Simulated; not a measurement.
# Li_Na (+1) in a 56-atom cell of Na2WO4 (Fd-3m), part 2 of 2

Wanted: the geometry of Li_Na at charge +1 in Na2WO4 (Fd-3m), and the states that it brings. We take a cell of 56 host atoms with 1 Na taken out and 1 Li put in.

Plane-wave PAW DFT, PBEsol; relaxation and single points of a defect supercell at fixed charge in a uniform background.

So far: The structure; Relaxation, PBEsol.

### Step 3. Single point

Level of this step: plane-wave PAW DFT, PBEsol; single point of a charged defect supercell on the structure relaxed with PBEsol.

Defect states can disperse in a cell of this size, so the energy is taken again at a 2×2×2 shifted mesh, on the relaxed structure. This run also reports how far each state near the gap is spread, and the spin density at the nuclei.

The sampling is now a 2×2×2 shifted mesh.

The input, qp1_M1.point/input.yaml:

```yaml
crystal:
  checkpoint: "../qp1_M1.relax.run"
  host: checkpoint
total_charge: 1
basis:
  ecutwfc: 420
  xc_grid: 2
hamiltonian:
  xc: pbesol
kpoints:
  mp_grid: { grid: [2, 2, 2], shift: [0.5, 0.5, 0.5] }
magnetization:
  spin_polarized: true
  initial_magnetization: 1
  spin_locking: { lock_magnetization: hard }
scf:
  occupations: { method: fermi_dirac, width: 0.01 }
  max_iter: 100
output:
  forces: true
  eigenvalues: true
  charged_corrections:
    epsilon: 2.87
    static_epsilon: 6.09
    defect_position: [0.875, 0.375, 0.625]
  eigenstates: { localisation: true }
  populations: true
  efg: {}
checkpoint:
  read: "../qp1_M1.relax.run"
  write: "../qp1_M1.point.run"
  compress: false
  write_wavefunctions: false
  write_every: 100000
```

Started as:

```
dft run input.yaml --threads 4 --pin off --max-ram 7536MiB --backend cpu --events-out ev --progress --plain --runs-dir out
```

Numbers of over 12 decimals in the logs are rounded to 6 here.

The log of the run:

```text
[...]
crystal.checkpoint: the structure is that of <dir>, a `relax` run, at its step 5: its result, under pbesol at a charge of 1 e; 56 atoms read, 0 with a starting moment; crystal.structure_sha256 for this input is
W: output.efg is read without spin–orbit coupling, which moves field gradients at and beside such atoms by some per cent and up to a factor of two; PAW files take it under magnetization.noncollinear and magnetization.spin_orbit
[...]
Crystal: 56 atoms, lattice volume = 755.835 Å³
Basis set: ecut = 420 eV, 14771 PW (Γ), exchange–correlation on 128×128×128 points (8 copies of the dense FFT grid, shifted against one another)
Bands: 277, of which v1, the nominal top of the filled ones, is band 221 counted from 1 (220 counted from 0)
Symmetry: 1 space group operations
[...]
k-points: 4 of 8 (time reversal used)
[...]
Stability of the state it starts from, as read at its close in the collinear treatment: not read negative (Ritz values of 1 − χ₀K, real part plus size of imaginary part, from 0.79 to 0.95, by its mixing steps under no symmetry); [...]
Starting moments: Σ|m| = 1 μB on 56 of 56 sites; this step starts from the density that it was given
[...]
iter 1 solved again at ethr=9.77e-6 eV; its pass at ethr=3.10e-3 eV (dr2=4.31e-2 eV) is discarded
SCF iter   1: F=—  HF=-122384.652302 eV  |F-HF|=—  |Δ(HF+E_count)|=         —  Δρ=3.05e-3 (↑2.79e-5 ↓3.05e-3)  dr2=4.25e-2  dr2_m=1.61e-2  M=1.000 μB ∫|m|=1.208 μB  β_m=0.30  ethr=9.77e-6  ⟨swp⟩=5.2  Hψ=11523  notcnv=0
[...]
spin=Collinear: Kerker preconditioning applied to the charge; magnetization (m = ρ↑ − ρ↓) channel mixes plain (no charge-response kernel on spin).
SCF iter   2: F=—  HF=-122384.650121 eV  |F-HF|=—  |Δ(HF+E_count)|=   2.18e-3  Δρ=1.62e-3 (↑4.32e-4 ↓1.62e-3)  dr2=6.94e-3  dr2_m=5.56e-3  M=1.000 μB ∫|m|=1.205 μB  β_m=0.42  ethr=9.63e-6  ⟨swp⟩=2.5  Hψ=2732  notcnv=0
[...]
SCF iter  17: F=-122384.652283 eV  HF=-122384.652283 eV  |F-HF|=8.73e-10  |Δ(HF+E_count)|=  2.76e-10  Δρ=3.47e-7 (↑1.88e-7 ↓3.47e-7)  dr2=1.87e-9  dr2_m=2.80e-10  M=1.000 μB ∫|m|=1.202 μB  ethr=2.19e-12  ⟨swp⟩=2.0  Hψ=3950  notcnv=0
SCF 1 converged in 17 iterations: F = -122384.652283 eV  dr2 = 1.87e-9
[...]
SCF converged after 17 iterations
[...]
Magnetization: 1.0000 μB (221.0000 up, 220.0000 down)
Absolute magnetization: 1.2024 μB (∫|ρ↑−ρ↓|, with the PAW one-centre terms)
[...]
Per-site moments (μB) at R_I (Å): [(0.000196145, 0.983796), (0.000154731, 0.980169), (0.000180449, 0.982586), [... 53 left out ...]
Free energy (F): -122384.652283 eV
[...]
Internal energy: -122384.636716 eV  (E = F + TS)
E sigma→0 (E₀):  -122384.644499 eV
Entropy (-TS):   -0.015567 eV (-0.278 meV/atom)
Fermi energy:    4.210715 (↑ 6.812199, ↓ 4.210710) eV
[...]
--- Forces (eV/Å), atoms counted from 1 ---
  atom   1  Na    -0.00235649    -0.00078714    -0.00491249
  atom   2  Na    -0.00228561     0.00465646    -0.00461007
  [... 4 atoms left out ...]
  atom   7  Na    -0.00227160    -0.00160242     0.00553399
  [... 3 atoms left out ...]
  atom  11  Li    -0.01290032    -0.00684149     0.00912191
  [... 2 atoms left out ...]
  atom  14  Na     0.00166036     0.00091406    -0.00250142
  [... 13 atoms left out ...]
  atom  28  O     -0.01295646    -0.00197730     0.02136565
  atom  29  O      0.00316868    -0.01235535     0.02001782
  [... 9 atoms left out ...]
  atom  39  O      0.04388536     0.03898314     0.04599961
  [... 3 atoms left out ...]
  atom  43  O      0.02541570    -0.00417205    -0.02911547
  [... 3 atoms left out ...]
  atom  47  O     -0.01386870     0.02668600    -0.03019840
  [... 7 atoms left out ...]
  atom  55  O     -0.02961148    -0.03041967    -0.03299495
  [... 1 atom left out ...]
  max |Σ_I F_I| component: 1.24e-4 eV/Å
--- PAW observables at the nuclei: V_zz in 10²¹ V/m², potentials from the cell's mean, atoms counted from 1 ---
  atom   1  Na V_zz =    +0.802943   η = 0.3154   by run symmetry: allowed
            electrostatic potential = -979.691875 V   contact ρ = 5875.941486 e/Å³   contact ρ_s (e/Å³): all electrons -0.007844, valence -0.007335
  [... 10 lines on atoms farther from the defect left out ...]
  atom   7  Na V_zz =    +0.799881   η = 0.3257   by run symmetry: allowed
[...]
atom  11  Li V_zz =    +0.127021   η = 0.0660   by run symmetry: allowed
[...]
atom  14  Na V_zz =    +0.827903   η = 0.3070   by run symmetry: allowed
[...]
atom  28  O  V_zz =    +1.515614   η = 0.4122   by run symmetry: allowed
[...]
atom  29  O  V_zz =    +1.408911   η = 0.3870   by run symmetry: allowed
[...]
atom  39  O  V_zz =    +1.459304   η = 0.4389   by run symmetry: allowed
[...]
atom  43  O  V_zz =    +1.374082   η = 0.3927   by run symmetry: allowed
[...]
atom  47  O  V_zz =    +1.481908   η = 0.4184   by run symmetry: allowed
[...]
atom  55  O  V_zz =    +1.443904   η = 0.4466   by run symmetry: allowed
[...]
--- Charged-cell corrections in eV (Makov–Payne, q = +1.000 e, ε = 2.870 of the electrons, 6.090 with the ions) ---
[...]
E_corr1          = +0.781392  (monopole, q²α_M/2εL)
  F Makov-Payne    = n/a  (the rows are of the electrons' constant alone; dft place-levels tells what screens the charge)
[...]
--- Band table (eV; the first three rows and the last of 8) ---
[...]
[... further k-points left out ...]
--- Löwdin populations: 56 sites ---
  site symbol       q [e]    m [muB]
     0     Na      8.2585    -0.0008
     1     Na      8.2601    -0.0007
  [... 4 atoms left out ...]
     6     Na      8.2585    -0.0008
  [... 3 atoms left out ...]
    10     Li      2.2707    -0.0010
  [... 2 atoms left out ...]
    13     Na      8.2592    -0.0008
  [... 13 atoms left out ...]
    27      O      6.7172     0.0445
    28      O      6.7102     0.0510
  [... 9 atoms left out ...]
    38      O      6.7149     0.0420
  [... 3 atoms left out ...]
    42      O      6.7088     0.0517
  [... 3 atoms left out ...]
    46      O      6.7160     0.0463
  [... 7 atoms left out ...]
    54      O      6.7144     0.0419
  [... 1 atom left out ...]
  spilling = 0.004589 (of n_electrons = 441.000000)
```

Run time: 3.1 min. Hardware: 4 threads of Arm Neoverse V1, shared host; peak memory 4.3 GiB; 12 min of CPU time.

The column dr2 measures how far the density is from self-consistency, as an energy; F and HF (Harris–Foulkes) agree once it is small.

Under PBEsol at a 2×2×2 shifted mesh the largest force component on this structure is 0.14 eV/Å, so it isn't at rest in these settings.

From eigenstates.tsv, first k-point; energies on the run's zero. The participation number counts the atoms that a state is spread over, of 56; bands count from 0.

```tsv
spin	band	energy (eV)	occupation	participation	largest share on	share
down	215	4.127	1.00	27.8	O50	0.06
down	216	4.139	1.00	28.4	O41	0.05
down	217	4.159	0.99	25.5	O55	0.06
down	218	4.192	0.86	29.0	O47	0.06
down	219	4.194	0.85	28.8	O43	0.06
down	220	4.217	0.34	27.5	O43	0.05
down	221	9.487	0.00	20.3	W20	0.11
down	222	9.493	0.00	15.7	W19	0.15
down	223	9.500	0.00	18.9	W20	0.11
down	224	9.518	0.00	20.2	W18	0.10
down	225	9.525	0.00	20.9	W18	0.11
up	215	4.072	1.00	26.5	O50	0.06
up	216	4.083	1.00	29.4	O41	0.05
up	217	4.097	1.00	24.5	O55	0.07
up	218	4.125	1.00	28.3	O37	0.06
up	219	4.143	1.00	30.0	O55	0.05
up	220	4.150	1.00	26.1	O34	0.04
up	221	9.475	0.00	20.2	W20	0.11
up	222	9.481	0.00	15.5	W19	0.15
up	223	9.488	0.00	18.8	W24	0.11
up	224	9.507	0.00	20.3	W18	0.10
up	225	9.514	0.00	21.0	W18	0.10
```

Löwdin populations of the atoms near the centre, and their excess over far atoms of the same element, which can also hold differences between inequivalent host sites (the log counts sites from 0):

```tsv
atom	distance from the centre (Å)	electrons	excess
Li11	0.04	2.271	-
O39	2.28	6.715	0.003
O55	2.29	6.714	0.002
O29	2.29	6.710	-0.002
O28	2.29	6.717	0.005
O47	2.30	6.716	0.004
O43	2.30	6.709	-0.003
Na1	3.19	8.258	-0.001
```

The largest moments in the atoms' spheres: O43 0.04, O29 0.04, O47 0.04, O28 0.03, O46 0.03, O27 0.03 μB.

Contact couplings A = (2/3) μ0 ge μB gN μN ρs / (2S h), for each element's most abundant magnetic isotope:

```tsv
atom	isotope	distance from the centre (Å)	contact spin density (e/Å³)	A (MHz)
W21	183W	3.73	-0.250	-7.0
W17	183W	3.73	-0.247	-6.9
W19	183W	3.72	-0.244	-6.8
W22	183W	3.73	-0.243	-6.8
W24	183W	3.74	-0.237	-6.6
W20	183W	3.74	-0.234	-6.5
W18	183W	5.89	-0.197	-5.5
W23	183W	5.91	-0.197	-5.5
Na7	23Na	3.20	-0.00786	-1.4
Na1	23Na	3.19	-0.00784	-1.4
```

### Step 4. A run that was set up wrongly

The same state is set up once more, with less care.

The input, qp1_M1.try0/input.yaml:

```yaml
crystal:
  lattice:
    - [9.1091061, 0.0, 0.0]
    - [0.0, 9.1091061, 0.0]
    - [0.0, 0.0, 9.1091061]
  atoms:
    - { symbol: Na, position: [0.1227797, 0.37458143, 0.37770287] }
    - { symbol: Na, position: [0.12530463, 0.87481696, 0.87679735] }
[... 4 atom lines left out ...]
    - { symbol: Na, position: [0.8749131, 0.1268688, 0.87346483] }
    - { symbol: Na, position: [0.874149, 0.6234844, 0.37672512] }
[... 2 atom lines left out ...]
    - { symbol: Li, position: [0.87222942, 0.37844502, 0.62505125] }
[... 2 atom lines left out ...]
    - { symbol: Na, position: [0.122702, 0.623534, 0.62597667] }
    - { symbol: Na, position: [0.62583442, 0.1266206, 0.62563312] }
[... 12 atom lines left out ...]
    - { symbol: O, position: [0.86106968, 0.62591259, 0.63891155] }
    - { symbol: O, position: [0.12566151, 0.36196878, 0.63944604] }
[... 9 atom lines left out ...]
    - { symbol: O, position: [0.86079239, 0.36200471, 0.37598767] }
[... 3 atom lines left out ...]
    - { symbol: O, position: [0.88699074, 0.1232117, 0.61189917] }
[... 3 atom lines left out ...]
    - { symbol: O, position: [0.62362473, 0.38819423, 0.61212309] }
[... 7 atom lines left out ...]
    - { symbol: O, position: [0.88759195, 0.38852872, 0.87523096] }
    - { symbol: O, position: [0.88475687, 0.88959733, 0.38937892] }
  host:
    repeats: [1, 1, 1]
    atoms:
      - { symbol: Na, position: [0.125, 0.375, 0.375] }
      - { symbol: Na, position: [0.125, 0.875, 0.875] }
      # ... 54 more atoms of the perfect host
total_charge: 1
basis:
  ecutwfc: 420
  xc_grid: 2
hamiltonian:
  xc: pbesol
  hubbard: { sites: [{ species: W, l: d, u_eff: -5.0 }] }
kpoints:
  mp_grid: { grid: [1, 1, 1], shift: [0.25, 0.25, 0.25] }
magnetization:
  spin_polarized: true
  initial_magnetization: 1
  spin_locking: { lock_magnetization: hard }
scf:
  occupations: { method: fixed }
  max_iter: 60
output:
  forces: true
  eigenvalues: true
  charged_corrections:
    epsilon: 2.87
    static_epsilon: 6.09
    defect_position: [0.875, 0.375, 0.625]
```

The log of the run:

```text
[...]
Na: projections on atomic orbitals take those of the free atom [He] 2s2 2p6 3s1, of charge +0.00 (hamiltonian.pseudopotentials.projection_atoms); the dataset's partial waves leave at most 1.8e-8 of an orbital's norm unspanned inside its sphere
Li: projections on atomic orbitals take those of the free atom 1s2 2s1, of charge +0.00 (hamiltonian.pseudopotentials.projection_atoms); the dataset's partial waves leave at most 8.9e-11 of an orbital's norm unspanned inside its sphere
W: projections on atomic orbitals take those of the free atom [Kr 4d10 4f14] 5s2 5p6 5d4 6s2, of charge +0.00 (hamiltonian.pseudopotentials.projection_atoms); the dataset's partial waves leave at most 6.5e-5 of an orbital's norm unspanned inside its sphere
O: projections on atomic orbitals take those of the free atom [He] 2s2 2p4, of charge +0.00 (hamiltonian.pseudopotentials.projection_atoms); the dataset's partial waves leave at most 1.9e-8 of an orbital's norm unspanned inside its sphere
[...]
Crystal: 56 atoms, lattice volume = 755.835 Å³
Basis set: ecut = 420 eV, 14771 PW (Γ), exchange–correlation on 128×128×128 points (8 copies of the dense FFT grid, shifted against one another)
Bands: 277, of which v1, the nominal top of the filled ones, is band 221 counted from 1 (220 counted from 0)
Symmetry: 1 space group operations
[...]
k-points: 1
[...]
Starting moments: Σ|m| = 1 μB on 56 of 56 sites
[...]
SCF iter   1: F=—  HF=-122479.864181 eV  |F-HF|=—  |Δ(HF+E_count)|=         —  Δρ=5.55e-2 (↑5.42e-2 ↓5.55e-2)  dr2=1.55e2  dr2_m=1.39e-1  M=1.000 μB ∫|m|=1.083 μB  β_m=0.30  ethr=3.10e-3  ⟨swp⟩=5.0  Hψ=1542  notcnv=0  defer=106
[...]
SCF iter  28: F=-122432.354839 eV  HF=-122432.354839 eV  |F-HF|=0.00e0  |Δ(HF+E_count)|=  1.75e-10  Δρ=2.28e-7 (↑1.25e-7 ↓2.28e-7)  dr2=4.50e-10  dr2_m=1.03e-10  M=1.000 μB ∫|m|=1.191 μB  ethr=1.58e-12  ⟨swp⟩=1.0  Hψ=1029  notcnv=0
SCF 1 converged in 28 iterations: F = -122432.354839 eV  dr2 = 4.50e-10
[...]
SCF converged after 28 iterations
[...]
Magnetization: 1.0000 μB (221.0000 up, 220.0000 down)
Absolute magnetization: 1.1921 μB (∫|ρ↑−ρ↓|, with the PAW one-centre terms)
[...]
Per-site moments (μB) at R_I (Å): [(0.000358936, 0.983796), (0.000283275, 0.980169), (0.000341169, 0.982586), [... 53 left out ...]
Free energy (F): -122432.354839 eV
[...]
Internal energy: -122432.354839 eV  (E = F + TS)
E sigma→0 (E₀):  -122432.354839 eV
Fermi energy:    4.139497 (↑ 4.109675, ↓ 4.139497) eV
[...]
--- Forces (eV/Å), atoms counted from 1 ---
  atom   1  Na    -0.00438854    -0.00083804    -0.00268202
  atom   2  Na    -0.00148725     0.00069012    -0.00291541
  [... 4 atoms left out ...]
  atom   7  Na    -0.00237333     0.00085138     0.00337211
  [... 3 atoms left out ...]
  atom  11  Li    -0.01295771    -0.00685411     0.00923104
  [... 2 atoms left out ...]
  atom  14  Na     0.00089223    -0.00146792     0.00016054
  [... 13 atoms left out ...]
  atom  28  O     -0.03572893     0.03837064     0.04019437
  atom  29  O      0.04103346    -0.03635673     0.03680656
  [... 9 atoms left out ...]
  atom  39  O     -0.03135752    -0.03694409    -0.03606778
  [... 3 atoms left out ...]
  atom  43  O      0.05042663    -0.04489869    -0.04753957
  [... 3 atoms left out ...]
  atom  47  O     -0.04874100     0.04678557    -0.04376241
  [... 7 atoms left out ...]
  atom  55  O      0.04580825     0.04374140     0.04881416
  [... 1 atom left out ...]
  max |Σ_I F_I| component: 1.19e-4 eV/Å
[...]
E_corr1          = +0.781392  (monopole, q²α_M/2εL)
[...]
--- Band table (eV) ---
[...]
Occupation matrices written to <dir>
```

The job ended after 66 s (4 threads; peak memory 2.4 GiB; 4.3 min of CPU time).

The run finished. A setting was moved off its sound value on purpose, so it serves as a test and not as the result.

The fault put into the input: an enormous or negative U.

What was changed: hamiltonian.hubbard = {"sites": [{"species": "W", "l": "d", "u_eff": -5.0}]}.

From the caveats of place-levels on the PBEsol run of this state at a 2×2×2 shifted mesh, each cut to its opening words:

- charge +1 (1 μB): it parts from the run at its places by a charge that spreads by about 3.6 Å along one vector (1.6 Å or more is wide), by its potential at epsilon 2.87, taken [...]
- charge +1 (1 μB): a band-filling correction moves a carrier to the host's band edge, which changes its energy by -0.231 eV
- charge +1 (1 μB): its alignment with the host at atomic sites is doubtful: the mean over the far sites moves by +0.0796 eV from their farther parts to their nearer, more than [...]

### Step 5. What came out

| Quantity | Value |
| --- | --- |
| charge | +1 |
| total moment | 1.00 μB, locked in the input |
| energy gained in the first finished relaxation of this state as set up | 1.21 eV, from the randomly displaced start |
| largest displacement from the ideal sites | 0.11 Å |
| neighbours of Li11 | O 2.26, O 2.27, O 2.28, O 2.29, O 2.32, O 2.33 Å |
| move of Li11 off its site | 0.04 Å |
| states at the filling edge | filled in part |
| largest moment in an atom's sphere | 0.04 μB on O43; 1 other comes within a tenth of that |

What this shows: At charge +1 the cell relaxes by 1.21 eV from its start (a figure that depends in part on that start) in its first finished relaxation; after the last one (PBEsol) atoms stand up to 0.11 Å from the ideal sites. place-levels (PBEsol) holds charge +1 at 1 μB, and puts (+1/0) at 0.00 eV (with band filling) above the valence top, with a gap of 4.98 eV. The energy fell by 1.211 eV from the randomly displaced start; against the sites as typed, O55 ends farthest off, by 0.11 Å, once the mean shift is taken out. Against a neutral run at the same places, place-levels reads the difference in charge as wide (3.60 Å where it is widest against the cell, wide from 1.58 Å); the carrier so read can be that of either run. Under PBEsol at a 2×2×2 shifted mesh, some levels at the filling edge are filled in part, under a smearing of 0.01 eV. Under PBEsol at a 2×2×2 shifted mesh, the place-levels run that reads this state adds a band-filling term of -0.23 eV, which it does where it finds carriers beyond a band edge of the host. Under PBEsol the spin or a carrier reads as spread out; as far as it is, those hyperfine couplings shrink as the cell grows and aren't those of a centre alone. What this leaves open: PBEsol makes the gap too small and tends to spread out bound carriers; spin–orbit coupling, which can matter with heavy atoms, is left out; force components of up to 0.14 eV/Å remain in a run at the final settings.

[Logs are printed without paths, hosts, clocks, repeated set-up lines and the standing remarks that a program may print on its own settings, such as how far it seeks lower states.]

[Hosts, paths, dates, database ids (printed as entryN), source tags and the programs' standing remarks are cut or masked in the printed files.]

[A defect's name tells the site on which it was built; relaxed atoms can leave that site.]

[For some hosts the program warned that the k-mesh of the response run may be too coarse for force constants and the static dielectric constant; such warnings are not shown here.]
